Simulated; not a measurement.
# G0W0 on several functionals: InAgTe2 (I-42d), part 2 of 2

One-shot GW is not self-consistent; how far does the start matter for InAgTe2 (I-42d)?

G0W0 on several functionals, plane waves, PAW. Known limits of the many-body steps: not at the basis limit; d shell near the gap, gap tends to lie low; no spin-orbit coupling; coarse k mesh.

So far. Step 2 (G0W0 on PBE): The gap on the mesh goes from 0.42 eV to 0.95 eV, a correction of +0.53 eV. Between the two edge states, bare exchange in place of the xc potential would open the gap by 5.61 eV, and correlation takes back 5.08 eV.

In doubt: masses and optical values from hybrid runs of this build are listed as unsure (steps 3, 4), which bears on the screening that GW takes from such a start; one-shot GW on d or f shells is unsure, so the values of those runs are not to be relied on.

## Step 3: G0W0 on HSE06

One-shot GW remembers its start. Another functional's orbitals and levels show by how much.

This step: G0W0 on HSE06, plane waves, PAW; PAW set soft_1.

Contents of input.yaml:

```yaml
crystal:
  lattice:
    - [-3.2336, 3.2336, 6.31655]
    - [3.2336, -3.2336, 6.31655]
    - [3.2336, 3.2336, -6.31655]
  atoms:
    - { symbol: In, position: [0.5, 0.5, 0.0] }
    - { symbol: In, position: [0.25, 0.75, 0.5] }
    - { symbol: Ag, position: [0.0, 0.0, 0.0] }
    - { symbol: Ag, position: [0.75, 0.25, 0.5] }
    - { symbol: Te, position: [0.375, 0.3868, 0.5118] }
    - { symbol: Te, position: [0.6132, 0.125, 0.9882] }
    - { symbol: Te, position: [0.875, 0.8632, 0.4882] }
    - { symbol: Te, position: [0.1368, 0.625, 0.0118] }
kpoints:
  mp_grid: { grid: [4, 4, 4] }
hamiltonian:
  xc: hse06
  pseudopotentials: { kind: paw, paw: { folder: soft_1 } }
scf:
  occupations: { method: fixed }
gw:
  n_empty_bands: 461
  ecut_chi: 84
  qp_bands: [v2, c2]
  qp_kpoints: band_edges
  screening: { model: contour_deformation }
```

On the command line:

```
dft run input.yaml --threads 3 --pin off --max-ram 92160MiB --backend cuda --events-out ev --progress --plain --runs-dir out --devices 1 --max-vram 13GiB
```

Numbers of over 12 decimals in the logs are rounded to 6 here.

What it wrote:

```text
GPUs: using 1 of 1 available (devices: 1).
[...]
davidson cushion auto → on  (no smearing: the cushion is to keep the highest requested band from converging to the state above it; pin scf.eigensolver.cushion to override)
[...]
GPU FFT provider: cuFFT
GPU libraries: cuBLAS 13.8.2, cuFFT 12.4.0, cuSOLVER 12.3.4
Crystal: 8 atoms, lattice volume = 264.188 Å³
Basis set: ecut = 420 eV, 5149 PW (Γ)
Bands: 77, of which v1, the nominal top of the filled ones, is band 64 counted from 1 (63 counted from 0)
Symmetry: 8 space group operations
[...]
k-points: 13 of 64 (time reversal used)
[...]
GPU buffer pool allocated for 157464 grid points (all kernels)
[...]
iter 1 solved again at ethr=8.92e-4 eV; its pass at ethr=1.00e-1 eV (dr2=1.14e0 eV) is discarded
[...]
SCF iter   6: F=-54299.243697 eV  HF=-54299.243694 eV  |F-HF|=3.12e-6  |Δ(HF+E_count)|=   2.84e-5  Δρ=7.96e-5  dr2=1.30e-5  ethr=1.91e-7  ⟨swp⟩=4.0  Hψ=2742  notcnv=0
SCF 1 stopped early in 6 iterations: F = -54299.243697 eV  dr2 = 1.30e-5
[...]
GPU FFT provider: cuFFT
GPU libraries: cuBLAS 13.8.2, cuFFT 12.4.0, cuSOLVER 12.3.4
[...]
GPU buffer pool allocated for 157464 grid points (all kernels)
[...]
Frozen-core exchange: fock
[...]
Internal energy: -54332.163917 eV  (E = F + TS)
E sigma→0 (E₀):  -54332.163917 eV
Fermi energy:    7.128799 eV
[...]
--- Band table (eV; the first three rows and the last of 13) ---
  k-point 0: bands = [... 60 lower, 5.1764, 7.0371, 7.0371, 7.1288, 8.4072, 10.0050, 10.2360, 11.5867, ... 2 higher]
  k-point 1: bands = [... 60 lower, 5.6027, 5.8000, 6.3585, 6.8518, 9.5792, 10.1997, 10.9670, 11.2329, ... 2 higher]
  k-point 2: bands = [... 60 lower, 6.2106, 6.2106, 6.5506, 6.5506, 9.2156, 9.2156, 11.0122, 11.0122, ... 2 higher]
  k-point 12: bands = [... 60 lower, 5.7435, 5.7435, 6.1140, 6.1140, 9.8105, 9.8105, 10.0566, 10.0566, ... 2 higher]
  guard bands above this table: 7 of the run's 77 bands. The solve was not asked for them (output.publish_guard_bands: true or output.eigenvalues: true publishes all)
[...]
0    63      7.0371   -19.0595     1.4931   -17.5259  0.7857     6.9966     6.9966  root
     0    64      7.1288   -19.1779     1.5286   -17.6127  0.7854     7.0922     7.0922  root
     0    65      8.4072    -9.7957    -3.3145   -13.2556  0.8072     8.5528     8.5525  root
     0    66     10.0050    -6.3930    -3.2958    -9.6473  0.8089     9.9635     9.9635  root
     1    63      6.3585   -18.5215     1.8246   -16.6096  0.7762     6.2710     6.2712  root
     1    64      6.8518   -18.8760     1.5857   -17.2333  0.7834     6.7948     6.7949  root
     1    65      9.5792   -10.3360    -3.3595   -13.9021  0.7951     9.7865     9.7858  root
     1    66     10.1997    -8.6583    -3.4508   -12.2314  0.7972    10.3223    10.3219  root
[...]
12    63      6.1140   -18.1559     1.9018   -16.1481  0.7738     6.0079     6.0082  root
    12    64      6.1140   -18.1559     1.9018   -16.1481  0.7738     6.0079     6.0082  root
    12    65      9.8105    -9.4774    -3.3068   -12.9420  0.7969     9.9686     9.9682  root
    12    66      9.8105    -9.4774    -3.3068   -12.9420  0.7969     9.9686     9.9682  root
[key lines of the parts left out:]
Free energy (F): -54332.163917 eV
```

Run time: 3.1 min. Hardware: 1 × NVIDIA H100 80GB HBM3 (shared by 6 runs) with 3 threads of AMD EPYC 7R13 (Zen 3), shared host; peak memory 3.4 GiB; 4.4 min of CPU time.

This step gave:

- bands summed: 525
- RPA ε∞ on this mesh (eigenvalues): 7.205, 7.205, 7.468
- plane waves in the screening matrix: 445
- q-points in the mesh: 64
- G0W0 gap on the mesh: 1.460 eV
- k of the valence top: 0, 0, 0
- k of the conduction bottom: 0, 0, 0
- starting gap on the mesh: 1.278 eV
- Z at the valence top: 0.7854
- Z at the conduction bottom: 0.8072
- least direct G0W0 gap on the computed points: 1.460 eV

Against the run with 4×4×4 mesh, 461 empty bands, screening to 84 eV, PAW set soft_1 files on PBE, the gap moves by +0.51 eV, while the start moved by +0.86 eV.

## Step 4: G0W0 on PBE0

This step: G0W0 on PBE0, plane waves, PAW; PAW set soft_1.

Changes to input.yaml since step 3:

```diff
@@ -17,3 +17,3 @@
 hamiltonian:
-  xc: hse06
+  xc: pbe0
   pseudopotentials: { kind: paw, paw: { folder: soft_1 } }
```

What it wrote:

```text
GPUs: using 1 of 1 available (devices: 1).
[...]
GPU FFT provider: cuFFT
GPU libraries: cuBLAS 13.8.2, cuFFT 12.4.0, cuSOLVER 12.3.4
Crystal: 8 atoms, lattice volume = 264.188 Å³
Basis set: ecut = 420 eV, 5149 PW (Γ)
Bands: 77, of which v1, the nominal top of the filled ones, is band 64 counted from 1 (63 counted from 0)
Symmetry: 8 space group operations
[...]
k-points: 13 of 64 (time reversal used)
[...]
1    65      9.8974   -10.2678    -3.2926   -13.5430  0.8131     9.8800     9.8800  root
     1    66     10.5317    -8.5719    -3.3489   -11.8094  0.8151    10.4205    10.4203  root
[...]
12    63      5.7547   -18.1395     1.7944   -16.4797  0.7936     5.8891     5.8894  root
    12    64      5.7547   -18.1395     1.7944   -16.4797  0.7936     5.8891     5.8894  root
    12    65     10.1424    -9.3949    -3.2160   -12.5313  0.8147    10.0628    10.0627  root
    12    66     10.1424    -9.3949    -3.2160   -12.5313  0.8147    10.0628    10.0627  root
[key lines of the parts left out:]
Free energy (F): -54326.153443 eV
Fermi energy:    6.807456 eV
```

Run time: 3.3 min. Hardware: 1 × NVIDIA H100 80GB HBM3 (shared by 6 runs) with 3 threads; peak memory 3.4 GiB; 4.9 min of CPU time.

This step gave:

```
bands summed                                 : 525
RPA ε∞ on this mesh (eigenvalues)            : 6.090, 6.090, 6.207
plane waves in the screening matrix          : 445
G0W0 gap on the mesh                         : 1.642 eV
k of the valence top                         : 0, 0, 0
k of the conduction bottom                   : 0, 0, 0
starting gap on the mesh                     : 1.867 eV
least direct G0W0 gap on the computed points : 1.642 eV
```

Against the run with 4×4×4 mesh, 461 empty bands, screening to 84 eV, PAW set soft_1 files on HSE06, the gap moves by +0.18 eV, while the start moved by +0.59 eV.

## Step 5: Side by side

All on the 4×4×4 mesh with 461 empty bands and screening to 84 eV. Times are wall times on 1 × NVIDIA H100 80GB HBM3 (shared by 6 runs) with 3 threads of AMD EPYC 7R13 (Zen 3), shared host, good to a factor of about two.

```
start  starting gap (eV)  shift (eV)  G0W0 gap (eV)  RPA ε∞ (harmonic mean)  Z (valence, conduction)     time
  PBE               0.42       +0.53           0.95                   22.30               0.72, 0.75     72 s
HSE06               1.28       +0.18           1.46                    7.29               0.79, 0.81  3.1 min
 PBE0               1.87       −0.23           1.64                    6.13               0.80, 0.82  3.3 min
```

The parts of the quasiparticle energy at the two band edges (eV; QP = start + Σx + Σc − Vxc):

```
  run               edge  start      Σx     Σc     Vxc     Z    QP
  PBE        valence top   7.65  -19.78   1.80  -17.67  0.72  7.33
  PBE  conduction bottom   8.07  -10.31  -3.28  -13.81  0.75  8.28
HSE06        valence top   7.13  -19.18   1.53  -17.61  0.79  7.09
HSE06  conduction bottom   8.41   -9.80  -3.31  -13.26  0.81  8.55
 PBE0        valence top   6.81  -19.15   1.45  -17.89  0.80  6.99
 PBE0  conduction bottom   8.67   -9.75  -3.26  -12.97  0.82  8.64
```

For a hybrid start, Vxc holds its share of exact exchange.

## Step 6: Results

```yaml
g0w0_pbe: 0.95 eV (start 0.42 eV)
g0w0_hse06: 1.46 eV (start 1.28 eV)
g0w0_pbe0: 1.64 eV (start 1.87 eV)
known_limits: not at the basis limit; d shell near the gap, gap tends to lie low; no spin-orbit coupling; coarse k mesh
```

What this shows: The starting gaps span 1.45 eV and the G0W0 gaps 0.69 eV. Between PBE and PBE0, 0.69 eV of the 1.45 eV survives, 48 %. On PBE0 the correction is negative: that start lies above its own G0W0 value. The smallest correction, +0.18 eV, is on HSE06, the start nearest to reproducing itself, though another is as near within the errors. Bands and cutoff are finite, so the gap is not at the basis limit. The miss can reach some tenths of an eV and take either sign; the mesh is an error of its own. The 4×4×4 mesh is coarse for this cell (its supercell is 31 Å along the shortest edge). The RPA ε∞ on it, from the PBE start, is 19.96 and 29.13; such meshes misread the long-range screening, most where the gap is narrow. The program warns that the mesh is coarse for exact exchange, which bears on the hybrid start's gap. A d shell, filled or nearly so, lies near the gap. One-shot GW converges very slowly in bands there, not always from below, and on a semilocal start the gap tends to come out low; starts rich in exact exchange can overshoot instead. The many-body steps are scalar-relativistic: spin-orbit coupling is not in them.

[Paths, hosts, dates, memory and timing lines, banners, echoed tables and standing remarks are left out of the program output.]

[Logs are printed without paths, hosts, clocks, repeated set-up lines and the standing remarks that a program may print on its own settings, such as how far it seeks lower states.]

[Runs of the session that timed out or met a known fault of the program may be left out.]

[Cells called generated may have been cut or substituted from an entry of the Crystallography Open Database or the Materials Project.]

[Hosts, paths, dates, database ids (printed as entryN), source tags and the programs' standing remarks are cut or masked in the printed files.]
